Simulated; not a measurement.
# Charge state +2 of Si_Ca in CaO (Fm-3m), part 2 of 2

Wanted: the geometry of Si_Ca at charge +2 in CaO (Fm-3m), and the states that it brings. We take a cell of 64 host atoms with 1 Ca taken out and 1 Si put in.

Plane-wave PAW DFT, PBE; relaxation and single points of a defect supercell at fixed charge in a uniform background.

So far. Step 2 (Relaxation, PBE): Among the atoms that came to bonding distance: O31–Si57 1.85 Å (from 2.42); O46–Si57 1.85 Å (from 2.42); O61–Si57 1.74 Å (from 2.42).

### Step 3. Single point on the relaxed structure

Level of this step: plane-wave PAW DFT, PBE; single point of a charged defect supercell on the structure relaxed with PBE; PAW set soft_1.

The relaxed structure is kept and the sampling changed to a 2×2×2 shifted mesh. This run also reports how far each state near the gap is spread.

The sampling is now a 2×2×2 shifted mesh.

The input, qp2.point/input.yaml:

```yaml
crystal:
  checkpoint: "../qp2.relax_smeared.run"
  host: checkpoint
total_charge: 2
basis:
  ecutwfc: 420
  xc_grid: 2
hamiltonian:
  xc: pbe
  pseudopotentials: { kind: paw, paw: { folder: soft_1 } }
kpoints:
  mp_grid: { grid: [2, 2, 2], shift: [0.5, 0.5, 0.5] }
scf:
  occupations: { method: fermi_dirac, width: 0.01 }
  max_iter: 60
output:
  forces: true
  eigenvalues: true
  charged_corrections:
    epsilon: 3.79
    static_epsilon: 16.74
    defect_position: [0.5, 0.5, 0.5]
  eigenstates: { localisation: true }
  populations: true
  band_densities: [{ bands: [v1, v1] }, { bands: [c1, c1] }]
  write_density: true
  write_potential: true
  volumetric_format: npy
checkpoint:
  read: "../qp2.relax_smeared.run"
  write: "../qp2.point.run"
  compress: false
  write_wavefunctions: false
  write_every: 100000
```

Started as:

```bash
$ dft run input.yaml --threads 4 --pin off --max-ram 7536MiB --backend cpu --events-out ev --progress --plain --runs-dir out
```

Numbers of over 12 decimals in the logs are rounded to 6 here.

Log:

```text
[...]
crystal.checkpoint: the structure is that of <dir>, a `relax` run, at its step 16: its result, under pbe at a charge of 2 e; 64 atoms read, 0 with a starting moment; crystal.structure_sha256 for this input is
[...]
Crystal: 64 atoms, lattice volume = 901.547 Å³
Basis set: ecut = 420 eV, 17557 PW (Γ), exchange–correlation on 144×144×144 points (8 copies of the dense FFT grid, shifted against one another)
Bands: 316, of which v1, the nominal top of the filled ones, is band 252 counted from 1 (251 counted from 0)
Symmetry: 1 space group operations
[...]
k-points: 4 of 8 (time reversal used)
[...]
Stability of the state it starts from, as read at its close in the unpolarized treatment: not read negative (Ritz values of 1 − χ₀K, real part plus size of imaginary part, from 1.1 to 2.0, by its mixing steps under no symmetry)
[...]
iter 1 solved again at ethr=1.52e-5 eV; its pass at ethr=3.10e-3 eV (dr2=7.65e-2 eV) is discarded
[...]
SCF iter   8: F=-75242.150193 eV  HF=-75242.150193 eV  |F-HF|=5.68e-9  |Δ(HF+E_count)|=   4.69e-8  Δρ=1.10e-6  dr2=9.06e-9  ethr=1.98e-11  ⟨swp⟩=6.0  Hψ=6744  notcnv=0
SCF 1 converged in 8 iterations: F = -75242.150193 eV  dr2 = 9.06e-9
[...]
SCF converged after 8 iterations
Free energy (F): -75242.150193 eV
[...]
Internal energy: -75242.150193 eV  (E = F + TS)
E sigma→0 (E₀):  -75242.150193 eV
Fermi energy:    9.380357 eV
[...]
--- Forces (eV/Å), atoms counted from 1 ---
  atom   1  Ca     0.00012907    -0.00016660    -0.02098910
  atom   2  Ca    -0.00001020    -0.00048279     0.02602707
  [... 16 atoms left out ...]
  atom  19  Ca     0.01979593     0.00025657    -0.01979121
  [... 11 atoms left out ...]
  atom  31  O     -0.11608459    -0.00028517    -0.00120523
  [... 2 atoms left out ...]
  atom  34  Ca     0.00023689     0.01991450    -0.01982823
  [... 11 atoms left out ...]
  atom  46  O     -0.00058650    -0.11619786    -0.00130319
  [... 3 atoms left out ...]
  atom  50  Ca     0.00025072    -0.01881828    -0.01924292
  [... 2 atoms left out ...]
  atom  53  O     -0.00041292    -0.00039053     0.12009483
  [... 3 atoms left out ...]
  atom  57  Si     0.00040504     0.00020113    -0.01444824
  [... 3 atoms left out ...]
  atom  61  O     -0.00051038    -0.00039498     0.12879268
  atom  62  O     -0.00060919     0.11501093    -0.00133031
  atom  63  O      0.11529434    -0.00027811    -0.00133683
  [... 1 atom left out ...]
  max |Σ_I F_I| component: 2.39e-5 eV/Å
--- Charged-cell corrections in eV (Makov–Payne, q = +2.000 e, ε = 3.790 of the electrons, 16.740 with the ions) ---
[...]
E_corr1          = +2.231780  (monopole, q²α_M/2εL)
  F Makov-Payne    = n/a  (the rows are of the electrons' constant alone; dft place-levels tells what screens the charge)
[...]
--- Band table (eV) ---
[...]
[... further k-points left out ...]
--- Löwdin populations: 64 sites ---
  site symbol       q [e]
     0     Ca      8.3559
     1     Ca      8.3551
  [... 16 atoms left out ...]
    18     Ca      8.3489
  [... 11 atoms left out ...]
    30      O      7.0745
  [... 2 atoms left out ...]
    33     Ca      8.3489
  [... 11 atoms left out ...]
    45      O      7.0746
  [... 3 atoms left out ...]
    49     Ca      8.3489
  [... 2 atoms left out ...]
    52      O      7.3049
  [... 3 atoms left out ...]
    56     Si      2.6086
  [... 3 atoms left out ...]
    60      O      7.0716
    61      O      7.0749
    62      O      7.0750
  [... 1 atom left out ...]
  spilling = 0.018835 (of n_electrons = 504.000000)
--- Band densities, each state counted as filled ---
  window                                       electrons  max residual (eV)  cut levels
  bands: [v1, v1]                               2.000000             1.3e-9           0
  bands: [c1, c1]                               2.000000             8.4e-5           0
```

The job ended after 1.8 min (4 threads of Arm Neoverse V2, shared host; peak memory 4.9 GiB; 7 min of CPU time).

Under PBE at a 2×2×2 shifted mesh the largest force component on this structure is 0.13 eV/Å, so it isn't at rest in these settings.

States next to the filling edge at the first k-point, on the run's own zero (eigenstates.tsv). The participation number counts the atoms that a state is spread over, of 64; bands count from 0.

```tsv
spin	band	energy (eV)	occupation	participation	largest share on	share
both	246	7.118	2.00	28.7	O22	0.05
both	247	7.149	2.00	20.6	O53	0.16
both	248	7.157	2.00	28.2	O8	0.07
both	249	7.256	2.00	15.0	O62	0.12
both	250	7.294	2.00	31.0	O5	0.05
both	251	7.322	2.00	31.5	O8	0.05
both	252	11.438	0.00	18.0	Ca25	0.12
both	253	11.582	0.00	38.4	Ca25	0.06
both	254	11.653	0.00	48.5	Ca25	0.05
both	255	11.684	0.00	51.1	Ca25	0.04
both	256	12.090	0.00	46.0	Ca25	0.05
```

Under PBE at the first k-point of a 2×2×2 shifted mesh, the highest filled state is spread over 32 of 64 atoms, and the lowest empty one, 4.12 eV above it, is spread over 18 of 64 atoms.

Valence electrons by atom (Löwdin), nearest atoms first, with the excess over far atoms of the same element, which can also hold differences between inequivalent host sites (the log counts sites from 0):

```tsv
atom	distance from the centre (Å)	electrons	excess
Si57	0.34	2.609	-
O31	1.82	7.075	-0.248
O46	1.82	7.075	-0.248
O62	1.83	7.075	-0.247
O63	1.83	7.075	-0.247
O61	2.08	7.072	-0.251
O53	2.67	7.305	-0.017
Ca19	3.36	8.349	-0.006
```

Smooth density of the highest filled band in the ac plane at fractional y = 0.500, through the centre, with atoms of Ca and O and Si within 0.45 Å of it.

Ten steps, logarithmic in the rise over the least value, from '0' (0.00 × 1e-2 Å⁻³) to '9' (7.09 × 1e-2 Å⁻³), each cell a mean:
```
001246886420000012578853110
000123322210000001222332000
000011000000000000000110000
000000000000000000000000000
110000000000000000000000011
742000000000212100000000125
742000000001444310000000136
111000000001222200000000011
000000000000000000000000000
000000000000000000000000000
000000135420000013552000000
000000269831000015993100000
000000157620000013773100000
000000011100000000111000000
000000000000000000000000000
111000000000000000000000111
653100000012211210000001245
985211111124666531111111369
764201111125788631111111256
121000000013555421000000122
000000000001101110000000000
000000011000000000110000000
010123344210000001343331001
111246997420111113589853111
```
Columns run along a (9.7 Å), rows up along c (9.7 Å). Atoms in or near the plane, at fractional coordinates: Ca at (0.00, 0.00), Ca at (0.26, 0.25), O at (0.00, 0.26), O at (0.25, 0.00), Ca at (0.00, 0.50), Ca at (0.25, 0.75), O at (0.00, 0.74), O at (0.31, 0.50), Ca at (0.50, 0.00), Ca at (0.74, 0.25), O at (0.50, 0.22), O at (0.75, 0.00), Si at (0.50, 0.54), Ca at (0.75, 0.75) and more.

Smooth density of the lowest empty band in the ac plane at fractional y = 0.500, through the centre, with atoms of Ca and O and Si within 0.45 Å of it.

Ten steps, logarithmic in the rise over the least value, from '_' (0.00 Å⁻³) to '@' (0.11 Å⁻³), each cell a mean:
```
....________--==::______::::::..____..--==::________..
__..________....______............____..::..______..__
__....__________..::::::::----::::::....__________....
......________--------------------------::______......
::::......--::====--::::::::::::::::--==----::......::
==--..__..--==----..____..::....__..::--==--::__..::==
##==....::::--====..__..==**++::____::====::::::..::**
++::..--====--::::____..==****::____..::::======::..==
::..--++++++==..______....::::....______::++++++==::..
==::++******==::..__..==========--__....--++******----
##++######**==--==++::++********==--++==--++**####****
%%##%%%%##**==++%%%%==**%%%%%%##++**%%##==++##%%%%%%##
%%##%%%%##**--++%%##--##@@@@@@%%++++%%##--==**##%%####
**==******++--::==--::**%%@@@@##==::==--..==******++++
--..==++++++--..____::==**####++--..____::==++++++::..
::..::======--..____..::--------::______..--====--....
**--..::--::..::::______..::::______..::..::--::....++
**--..__....::--::____..==##**::____..----::__..__..++
::..______::--::--::____--++++::__..::--::--..____..::
....______....::--::..__..--::......::--....________..
______________............::::..........______________
__________..__________....::::....________..______..__
__..______..::::________..--::________..::....________
..________..--==::______::::::..____..--==::________..
```
Columns run along a (9.7 Å), rows up along c (9.7 Å). Atoms in or near the plane, at fractional coordinates: Ca at (0.00, 0.00), Ca at (0.26, 0.25), O at (0.00, 0.26), O at (0.25, 0.00), Ca at (0.00, 0.50), Ca at (0.25, 0.75), O at (0.00, 0.74), O at (0.31, 0.50), Ca at (0.50, 0.00), Ca at (0.74, 0.25), O at (0.50, 0.22), O at (0.75, 0.00), Si at (0.50, 0.54), Ca at (0.75, 0.75) and more.

Valence density in the ac plane at fractional y = 0.500, through the centre, with atoms of Ca and O and Si within 0.45 Å of it. It is the smooth field of the valence electrons, not physical close to the nuclei.

Ten even steps from '_' (0.0 e/Å³) to '@' (7.2 e/Å³), each cell a mean:
```
**==..____::####--____..==##**::____..==%%++..____::++
::..________....________..::::________..::..________..
______________________________________________________
____________..__________________________..____________
::..______::====::__________________..--++==..______..
%%==..__..==%%%%==______::==--..____..**%%##::____..**
%%==..____--****--____..==@@%%::____..==##++..____..**
::..______..::::________::++==..______..::..________::
________________________......________________________
______________________________________________________
==::__________::==--..____________::==--..________..--
%%++..______..==@@##::__________..==@@%%::________--##
##==..________--**==..____________::**++..________::**
::..____________....________________....____________::
______________________________________________________
______________________________________________________
==::______..--==::________....______..--==::______..--
@@==..____--##%%++..____::**++..____--##%%++..____::##
**::______::**##==..__..==@@##::____::**##==..____..==
..__________::::..______::==--..______::::..________..
______________________________________________________
..____________________________________________________
++--______..::::..______::==--..______::--::______..==
%%++..____::%%%%--____..++%%##--____..++@@++..____--##
```
Columns run along a (9.7 Å), rows up along c (9.7 Å). Atoms in or near the plane, at fractional coordinates: Ca at (0.00, 0.00), Ca at (0.26, 0.25), O at (0.00, 0.26), O at (0.25, 0.00), Ca at (0.00, 0.50), Ca at (0.25, 0.75), O at (0.00, 0.74), O at (0.31, 0.50), Ca at (0.50, 0.00), Ca at (0.74, 0.25), O at (0.50, 0.22), O at (0.75, 0.00), Si at (0.50, 0.54), Ca at (0.75, 0.75) and more.

From the caveats of place-levels on the PBE run of this state at a 2×2×2 shifted mesh, each cut to its opening words:

- charge +2: it parts from the run at its places by a charge that spreads by about 3.6 Å along one vector (1.7 Å or more is wide), by its potential at epsilon 3.79, taken [...]
- charge +2: its displacements don't fall off away from the defect: farther atoms stand 0.028 Å off the host's places

### Step 4. Results

* charge: +2
* total moment: none, the run has no spin polarisation
* energy gained in the first finished relaxation of this state as set up: 5.33 eV, from the randomly displaced start
* largest displacement from the ideal sites: 0.59 Å
* neighbours of Si57: O 1.74, O 1.85, O 1.85, O 1.85, O 1.85, O 3.01 Å
* move of Si57 off its site: 0.35 Å
* highest filled state at the first k-point: spread over 32 of 64 atoms
* lowest empty state at the first k-point: 4.12 eV above it, spread over 18 of 64 atoms

What this shows: At charge +2 the cell relaxes by 5.33 eV from its start (a figure that depends in part on that start) in its first finished relaxation; after the last one (PBE) atoms stand up to 0.59 Å from the ideal sites; at the first k-point the highest filled state is spread over 32 of 64 atoms and the lowest empty one lies 4.12 eV above it. place-levels (PBE) holds charge +2 at 0 μB. The energy fell by 5.326 eV from the randomly displaced start; against the sites as typed, O31 ends farthest off, by 0.59 Å, once the mean shift is taken out. Against a neutral run at the same places, place-levels reads the difference in charge as wide (3.56 Å where it is widest against the cell, wide from 1.67 Å); the carrier so read can be that of either run. Keep in mind: PBE makes the gap too small and tends to spread out bound carriers; force components of up to 0.13 eV/Å remain in a run at the final settings.

[Logs are printed without paths, hosts, clocks, repeated set-up lines and the standing remarks that a program may print on its own settings, such as how far it seeks lower states.]

[Hosts, paths, dates, database ids (printed as entryN), source tags and the programs' standing remarks are cut or masked in the printed files.]

[A defect's name tells the site on which it was built; relaxed atoms can leave that site.]

[For some hosts the program warned that the k-mesh of the response run may be too coarse for force constants and the static dielectric constant; such warnings are not shown here.]
